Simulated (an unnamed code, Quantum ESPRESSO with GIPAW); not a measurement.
**Shieldings and field gradients in RbHO**

What would the 1H NMR spectrum of RbHO look like, and which site gives which line?

Main program and level: Quantum ESPRESSO with GIPAW 8.0dev (patched build); DFT, PBEsol, plane-wave PAW (pslibrary 1.0.0 recipes), scalar-relativistic, GIPAW; a patched development version of the program.

## Step 1: The structure

Symmetry: Pnma, No. 62, orthorhombic system. The conventional cell has a = 6.647 Å, b = 4.069 Å, c = 8.072 Å, α = 90.00°, β = 90.00°, γ = 90.00°. Nearest to Rb lie 5 O at 2.84 to 2.97 Å and 4 H at 2.96 to 3.11 Å. O has 1 H at 0.97 Å and 5 Rb at 2.84 to 2.97 Å nearest. Nearest to H lie 1 O at 0.97 Å and 2 H at 2.69 Å and 4 Rb at 2.96 to 3.11 Å. Farther neighbours and most contacts between anions are not listed.

The cell is a computed entry of the Materials Project; it need not be the form that is stable at ambient conditions.

This structure had its atoms relaxed beforehand (DFT, PBEsol, plane-wave PAW, default files (PAW set soft_2), scalar-relativistic, the unnamed code), starting from the database entry, since shieldings follow bond lengths closely.

## Step 2: Self-consistent run

The shielding is a linear response of the occupied states, which this run provides. It is converged far beyond what an energy needs, since the response uses the wavefunctions themselves. No empty states are asked for: the response is solved without them. The mesh has a spacing of 0.26 Å⁻¹ at most. The PAW files were made with ld1.x from the pslibrary 1.0.0 recipes, with GIPAW reconstruction switched on.

scf.in reads:

```
&control
  calculation = 'scf'
  prefix = 'x'
  outdir = './tmp/'
  pseudo_dir = './'
/
&system
  ibrav = 0
  nat = 12
  ntyp = 3
  ecutwfc = 55
  ecutrho = 330
  nbnd = 32
/
&electrons
  conv_thr = 1.0d-10
  mixing_beta = 0.7
  electron_maxstep = 100
/
ATOMIC_SPECIES
  Rb 85.468 Rb.pbesol-spn-kjpaw_psl.1.0.0-gipaw.UPF
  O 15.999 O.pbesol-n-kjpaw_psl.1.0.0-gipaw.UPF
  H 1.008 H.pbesol-kjpaw_psl.1.0.0-gipaw.UPF
CELL_PARAMETERS angstrom
  6.64732900 0.00000000 0.00000000
  0.00000000 4.06895300 0.00000000
  0.00000000 0.00000000 8.07205900
ATOMIC_POSITIONS crystal
  Rb 0.52616977 0.25000000 0.68737791
  Rb -0.02616977 0.75000000 0.18737791
  Rb 1.02616977 0.25000000 0.81262209
  Rb 0.47383023 0.75000000 0.31262209
  O 0.25703342 0.25000000 0.11178594
  O 0.24296657 0.75000000 0.61178594
  O 0.75703343 0.25000000 0.38821406
  O 0.74296657 0.75000000 0.88821406
  H 0.61342224 0.75000000 0.94440927
  H 0.88657776 0.25000000 0.44440927
  H 0.11342224 0.75000000 0.55559073
  H 0.38657776 0.25000000 0.05559073
K_POINTS automatic
  4 6 3 1 1 1
```

The run is started by

```bash
$ mpirun -np 4 pw.x -nk 4 -in scf.in > scf.out
```

The log of the run:

```text
using ibrav=0 with symmetry is DISCOURAGED, use correct ibrav instead

     bravais-lattice index     =            0
     lattice parameter (alat)  =      12.5616  a.u.
     unit-cell volume          =    1473.3664 (a.u.)^3
     number of atoms/cell      =           12
     number of atomic types    =            3
     number of electrons       =        64.00
     number of Kohn-Sham states=           32
     kinetic-energy cutoff     =      55.0000  Ry
     charge density cutoff     =     330.0000  Ry
     scf convergence threshold =      1.0E-10
     mixing beta               =       0.7000
     number of iterations used =            8  plain     mixing
     Exchange-correlation= SLA-PW-PSX-PSC
                           (   1   4  10   8   0   0   0)
[...]
Rb                9.00    85.46800     Rb( 1.00)
     O                 6.00    15.99900     O ( 1.00)
     H                 1.00     1.00800     H ( 1.00)

      8 Sym. Ops., with inversion, found ( 6 have fractional translation)
[...]
number of k points=    12
[...]
Dense  grid:   149137 G-vectors     FFT dimensions: (  80,  48,  90)

     Smooth grid:    81079 G-vectors     FFT dimensions: (  60,  40,  80)

     Check: negative core charge=   -0.000003

     Initial potential from superposition of free atoms

     starting charge      63.9116, renormalised to      64.0000
     Starting wfcs are   52 randomized atomic wfcs

     Self-consistent Calculation

     iteration #  1     ecut=    55.00 Ry     beta= 0.70
     Davidson diagonalization with overlap
     ethr =  1.00E-02,  avg # of iterations =  2.0

     total energy              =   -1112.64142014 Ry
     estimated scf accuracy    <       3.11752345 Ry

     iteration #  2     ecut=    55.00 Ry     beta= 0.70
     Davidson diagonalization with overlap
     ethr =  4.87E-03,  avg # of iterations =  5.0

     total energy              =   -1113.37491135 Ry
     estimated scf accuracy    <       6.23970015 Ry

     iteration #  3     ecut=    55.00 Ry     beta= 0.70
     Davidson diagonalization with overlap
     ethr =  4.87E-03,  avg # of iterations =  4.0

     total energy              =   -1114.31267616 Ry
     estimated scf accuracy    <       0.07900692 Ry

[...]
total energy              =   -1114.40960197 Ry
[...]
iteration # 25     ecut=    55.00 Ry     beta= 0.70
     Davidson diagonalization with overlap
     ethr =  1.29E-12,  avg # of iterations =  2.0

     total energy              =   -1114.40960197 Ry
     estimated scf accuracy    <          8.5E-10 Ry

     iteration # 26     ecut=    55.00 Ry     beta= 0.70
     Davidson diagonalization with overlap
     ethr =  1.29E-12,  avg # of iterations =  4.7

     End of self-consistent calculation
     [one-electron energies left out]

!    total energy              =   -1114.40960197 Ry
     total all-electron energy =    -24440.268292 Ry
     estimated scf accuracy    <          4.2E-11 Ry

     The total energy is the sum of the following terms:
     one-electron contribution =    -116.88866411 Ry
     hartree contribution      =      88.04753154 Ry
     xc contribution           =    -109.32979758 Ry
     ewald contribution        =    -225.77815091 Ry
     one-center paw contrib.   =    -750.46052091 Ry

     convergence has been achieved in  26 iterations
[...]
JOB DONE.
```

Elapsed: 81 s, on 4 MPI ranks of Arm Neoverse V1, shared host; peak memory 1.2 GiB.

It converged in 26 cycles to an estimated accuracy of 4e-11 Ry, on 12 irreducible k-points.

## Step 3: Magnetic response

A uniform field breaks periodicity, so gipaw.x applies it as a wave of small q and takes the limit. It solves for the first-order states, builds the induced current and gets the field at each nucleus by Biot–Savart; the PAW spheres add what the smooth waves miss near the nuclei. pawproj makes the reconstruction use the PAW data sets' own projectors.

nmr.in reads:

```
&inputgipaw
  job = 'nmr'
  prefix = 'x'
  tmp_dir = './tmp/'
  restart_mode = 'from_scratch'
  verbosity = 'low'
  q_gipaw = 0.01
  spline_ps = .true.
  conv_threshold = 1.0d-11
  use_nmr_macroscopic_shape = .false.
  pawproj(1) = .true.
  pawproj(2) = .true.
  pawproj(3) = .true.
/
```

The run is started by

```bash
$ mpirun -np 4 gipaw.x -in nmr.in > nmr.out
```

The log of the run:

```text
[banner, memory and clock lines left out]
[a note of our patched build left out]

     Parallelizing q-star over 1 images

     IMPORTANT: XC functional enforced from input :
     Exchange-correlation= PBESOL
                           (   1   4  10   8   0   0   0)
     Any further DFT definition will be discarded
     Please, verify this is what you really want

     Check: negative core charge=   -0.000003
[...]
projs nearly linearly dependent: l=0  n1,n2= 1, 2  s=  0.99580793
[...]
projs nearly linearly dependent: l=0  n1,n2= 1, 2  s=  0.99970544
[...]
alpha_pv=     49.7226 eV

     spline_ps is .false., expect some extrapolation errors

     q-space interpolation up to    66.00 Rydberg

     GIPAW job: nmr
     NMR macroscopic correction: no
[...]
Computing the magnetic susceptibility     isolve=0    ethr=  0.1000E-10
     Starting from scratch
     k-point #    1 of    12      pool #  1    cpu time:       1.5
[...]
End of magnetic susceptibility calculation

     f-sum rule (1st term):
           -66.7180          0.0000          0.0000
             0.0000        -66.6126          0.0000
             0.0000          0.0000        -66.6460

     f-sum rule (2nd term):
            -0.7493          0.0000          0.0000
             0.0000         -0.8543          0.0000
             0.0000          0.0000         -0.8212

     f-sum rule (should be   -67.4656):
           -67.4673          0.0000          0.0000
             0.0000        -67.4668          0.0000
             0.0000          0.0000        -67.4672

[... susceptibilities left out ...]
     Contributions to the NMR chemical shifts: -------------------------------

     Macroscopic shape contribution in ppm:                    0.00
             0.0000          0.0000          0.0000
             0.0000          0.0000          0.0000
             0.0000          0.0000          0.0000

     Core contribution in ppm:

     Atom  1  Rb  pos: (  0.526170  0.153030  0.834704)  core sigma:        3326.77
     Atom  2  Rb  pos: ( -0.026170  0.459089  0.227539)  core sigma:        3326.77
     Atom  3  Rb  pos: (  1.026170  0.153030  0.986792)  core sigma:        3326.77
     Atom  4  Rb  pos: (  0.473830  0.459089  0.379627)  core sigma:        3326.77
     Atom  5  O   pos: (  0.257033  0.153030  0.135745)  core sigma:         270.50
     Atom  6  O   pos: (  0.242967  0.459089  0.742911)  core sigma:         270.50
     Atom  7  O   pos: (  0.757033  0.153030  0.471420)  core sigma:         270.50
     Atom  8  O   pos: (  0.742967  0.459089  1.078586)  core sigma:         270.50
     Atom  9  H   pos: (  0.613422  0.459089  1.146826)  core sigma:           0.00
     Atom 10  H   pos: (  0.886578  0.153030  0.539660)  core sigma:           0.00
     Atom 11  H   pos: (  0.113422  0.459089  0.674671)  core sigma:           0.00
     Atom 12  H   pos: (  0.386578  0.153030  0.067506)  core sigma:           0.00

     Bare contribution in ppm:

     Atom  1  Rb  pos: (  0.526170  0.153030  0.834704)  bare sigma:         102.64
[...]
Atom  2  Rb  pos: ( -0.026170  0.459089  0.227539)  bare sigma:         102.64
[...]
Atom  3  Rb  pos: (  1.026170  0.153030  0.986792)  bare sigma:         102.64
[...]
Atom  4  Rb  pos: (  0.473830  0.459089  0.379627)  bare sigma:         102.64
[...]
Atom  5  O   pos: (  0.257033  0.153030  0.135745)  bare sigma:          47.03
[...]
Atom  6  O   pos: (  0.242967  0.459089  0.742911)  bare sigma:          47.03
[...]
Atom  7  O   pos: (  0.757033  0.153030  0.471420)  bare sigma:          47.03
[...]
Atom  8  O   pos: (  0.742967  0.459089  1.078586)  bare sigma:          47.03
[...]
Atom  9  H   pos: (  0.613422  0.459089  1.146826)  bare sigma:          24.34
[...]
Atom 10  H   pos: (  0.886578  0.153030  0.539660)  bare sigma:          24.34
[...]
Atom 11  H   pos: (  0.113422  0.459089  0.674671)  bare sigma:          24.34
[...]
Atom 12  H   pos: (  0.386578  0.153030  0.067506)  bare sigma:          24.34
[...]
Diamagnetic contribution in ppm:

     Atom  1  Rb  pos: (  0.526170  0.153030  0.834704)  dia sigma:         -16.03
[...]
Atom  2  Rb  pos: ( -0.026170  0.459089  0.227539)  dia sigma:         -16.03
[...]
Atom  3  Rb  pos: (  1.026170  0.153030  0.986792)  dia sigma:         -16.03
[...]
Atom  4  Rb  pos: (  0.473830  0.459089  0.379627)  dia sigma:         -16.03
[...]
Atom  5  O   pos: (  0.257033  0.153030  0.135745)  dia sigma:          17.39
[...]
Atom  6  O   pos: (  0.242967  0.459089  0.742911)  dia sigma:          17.39
[...]
Atom  7  O   pos: (  0.757033  0.153030  0.471420)  dia sigma:          17.39
[...]
Atom  8  O   pos: (  0.742967  0.459089  1.078586)  dia sigma:          17.39
[...]
Atom 11  H   pos: (  0.113422  0.459089  0.674671)  dia sigma:           1.07
[...]
Atom 12  H   pos: (  0.386578  0.153030  0.067506)  dia sigma:           1.07
[...]
Paramagnetic contribution in ppm:

     Atom  1  Rb  pos: (  0.526170  0.153030  0.834704)  para sigma:       -1149.20
[...]
Atom  2  Rb  pos: ( -0.026170  0.459089  0.227539)  para sigma:       -1149.20
[...]
Atom  3  Rb  pos: (  1.026170  0.153030  0.986792)  para sigma:       -1149.20
[...]
Atom  4  Rb  pos: (  0.473830  0.459089  0.379627)  para sigma:       -1149.20
[...]
Atom  5  O   pos: (  0.257033  0.153030  0.135745)  para sigma:          54.32
[...]
Atom  6  O   pos: (  0.242967  0.459089  0.742911)  para sigma:          54.32
[...]
Atom  7  O   pos: (  0.757033  0.153030  0.471420)  para sigma:          54.32
[...]
Atom  8  O   pos: (  0.742967  0.459089  1.078586)  para sigma:          54.32
[...]
Atom  9  H   pos: (  0.613422  0.459089  1.146826)  para sigma:           0.00
[...]
Atom 10  H   pos: (  0.886578  0.153030  0.539660)  para sigma:           0.00
[...]
Atom 11  H   pos: (  0.113422  0.459089  0.674671)  para sigma:           0.00
[...]
Atom 12  H   pos: (  0.386578  0.153030  0.067506)  para sigma:           0.00
[...]
Paramagnetic US occ-occ contribution in ppm:

     Atom  1  Rb  pos: (  0.526170  0.153030  0.834704)  para_oo sigma:          -2.01
[...]
Atom  2  Rb  pos: ( -0.026170  0.459089  0.227539)  para_oo sigma:          -2.01
[...]
Atom  3  Rb  pos: (  1.026170  0.153030  0.986792)  para_oo sigma:          -2.01
[...]
Atom  4  Rb  pos: (  0.473830  0.459089  0.379627)  para_oo sigma:          -2.01
[...]
Atom  5  O   pos: (  0.257033  0.153030  0.135745)  para_oo sigma:           0.02
[...]
Atom  6  O   pos: (  0.242967  0.459089  0.742911)  para_oo sigma:           0.02
[...]
Atom  7  O   pos: (  0.757033  0.153030  0.471420)  para_oo sigma:           0.02
[...]
Atom  8  O   pos: (  0.742967  0.459089  1.078586)  para_oo sigma:           0.02
[...]
Atom  9  H   pos: (  0.613422  0.459089  1.146826)  para_oo sigma:           0.00
[...]
Atom 10  H   pos: (  0.886578  0.153030  0.539660)  para_oo sigma:           0.00
[...]
Atom 11  H   pos: (  0.113422  0.459089  0.674671)  para_oo sigma:           0.00
[...]
Atom 12  H   pos: (  0.386578  0.153030  0.067506)  para_oo sigma:           0.00
[...]
Paramagnetic US L_R Q_R contribution in ppm:

     Atom  1  Rb  pos: (  0.526170  0.153030  0.834704)  para_lq sigma:         724.47
[...]
Atom  2  Rb  pos: ( -0.026170  0.459089  0.227539)  para_lq sigma:         724.47
[...]
Atom  3  Rb  pos: (  1.026170  0.153030  0.986792)  para_lq sigma:         724.47
[...]
Atom  4  Rb  pos: (  0.473830  0.459089  0.379627)  para_lq sigma:         724.47
[...]
Atom  5  O   pos: (  0.257033  0.153030  0.135745)  para_lq sigma:        -218.17
[...]
Atom  6  O   pos: (  0.242967  0.459089  0.742911)  para_lq sigma:        -218.17
[...]
Atom  7  O   pos: (  0.757033  0.153030  0.471420)  para_lq sigma:        -218.17
[...]
Atom  8  O   pos: (  0.742967  0.459089  1.078586)  para_lq sigma:        -218.17
[...]
Atom  9  H   pos: (  0.613422  0.459089  1.146826)  para_lq sigma:           0.00
[...]
Atom 10  H   pos: (  0.886578  0.153030  0.539660)  para_lq sigma:           0.00
[...]
Atom 11  H   pos: (  0.113422  0.459089  0.674671)  para_lq sigma:           0.00
[...]
Atom 12  H   pos: (  0.386578  0.153030  0.067506)  para_lq sigma:           0.00
[...]
Total NMR chemical shifts in ppm: ---------------------------------------
     (adopting the Simpson convention for anisotropy and asymmetry)-----------

     Atom  1  Rb  pos: (  0.526170  0.153030  0.834704)  Total sigma:        2986.64
          2994.0993         -0.0000         10.6483
            -0.0000       2968.6342         -0.0000
            10.0049          0.0000       2997.1873

     Rb      1    anisotropy:     29.17    eta:    0.8521
[...]
Atom  2  Rb  pos: ( -0.026170  0.459089  0.227539)  Total sigma:        2986.64
[... its tensor is left out ...]
     Atom  3  Rb  pos: (  1.026170  0.153030  0.986792)  Total sigma:        2986.64
[... its tensor is left out ...]
     Atom  4  Rb  pos: (  0.473830  0.459089  0.379627)  Total sigma:        2986.64
[... its tensor is left out ...]
     Atom  5  O   pos: (  0.257033  0.153030  0.135745)  Total sigma:         171.09
           147.2910          0.0000         32.8812
            -0.0000        183.3086          0.0000
            45.0804         -0.0000        182.6656

     O       5    anisotropy:    -73.37    eta:    0.5004
[...]
Atom  6  O   pos: (  0.242967  0.459089  0.742911)  Total sigma:         171.09
[... its tensor is left out ...]
     Atom  7  O   pos: (  0.757033  0.153030  0.471420)  Total sigma:         171.09
[... its tensor is left out ...]
     Atom  8  O   pos: (  0.742967  0.459089  1.078586)  Total sigma:         171.09
[... its tensor is left out ...]
     Atom  9  H   pos: (  0.613422  0.459089  1.146826)  Total sigma:          25.41
            29.2569          0.0000         -3.2810
            -0.0000         22.4742          0.0000
            -3.2332          0.0000         24.4995

     H       9    anisotropy:      8.25    eta:    0.0674
[...]
Atom 10  H   pos: (  0.886578  0.153030  0.539660)  Total sigma:          25.41
[... its tensor is left out ...]
     Atom 11  H   pos: (  0.113422  0.459089  0.674671)  Total sigma:          25.41
[... its tensor is left out ...]
     Atom 12  H   pos: (  0.386578  0.153030  0.067506)  Total sigma:          25.41
[... its tensor is left out ...]
```

Run time: 11 min. Hardware: 4 MPI ranks; peak memory 0.66 GiB; 45 min of CPU time.

The f-sum rule is met to 0.0017 of 67.5 (0.003 %). Converged shieldings require that this miss be small, but a small miss does not prove them.

From the symmetric part of each tensor, with principal values σ11 ≤ σ22 ≤ σ33: σ_iso is their mean, the span is σ33 − σ11 and the skew 3(σ_iso − σ22)/span. (gipaw.x prints an anisotropy in another convention.)

```
site  atom no.  atoms in cell  σ_iso (ppm)  span (ppm)   skew
  Rb         1              4         2987          37   0.12
   O         5              4        171.1        85.6  -0.43
   H         9              4        25.41        8.44   0.91
```

The macroscopic shape term is switched off. For a spherical sample the valence susceptibility of this run would add about 8 ppm to every site, a rough estimate, since the susceptibility converges slowly and lacks part of the PAW terms. Differences within the crystal don't depend on it, but shieldings of different compounds can't be compared to better than a few ppm without it.

In this run the largest span is that of O (site symmetry m), with principal values 122.2, 183.3 and 207.8 ppm. On O the least shielded direction lies 5° off its short bond to H. On H the most shielded direction lies along its short bond to O.

How the isotropic values are made up (ppm). The core part is that of the free atom's core; bare is the current of the smooth valence states; the last two are what the PAW spheres add to the diamagnetic and the paramagnetic current:

```
site    core   bare  reconstruction, dia  reconstruction, para
  Rb  3326.8  102.6                -16.0                -426.7
   O   270.5   47.0                 17.4                -163.8
   H     0.0   24.3                  1.1                   0.0
```

(Part 1 of 2 ends here.)

[Banner, clock, file and message-heading lines were taken out of the pw.x and gipaw.x logs.]

[Logs are printed without paths, hosts, clocks, repeated set-up lines and the standing remarks that a program may print on its own settings, such as how far it seeks lower states.]

[Hosts, paths, dates, database ids (printed as entryN), source tags and the programs' standing remarks are cut or masked in the printed files.]

[Where no reference line passes its bar on scatter, no shift is given, so a measured shift of this compound may stand uncompared.]
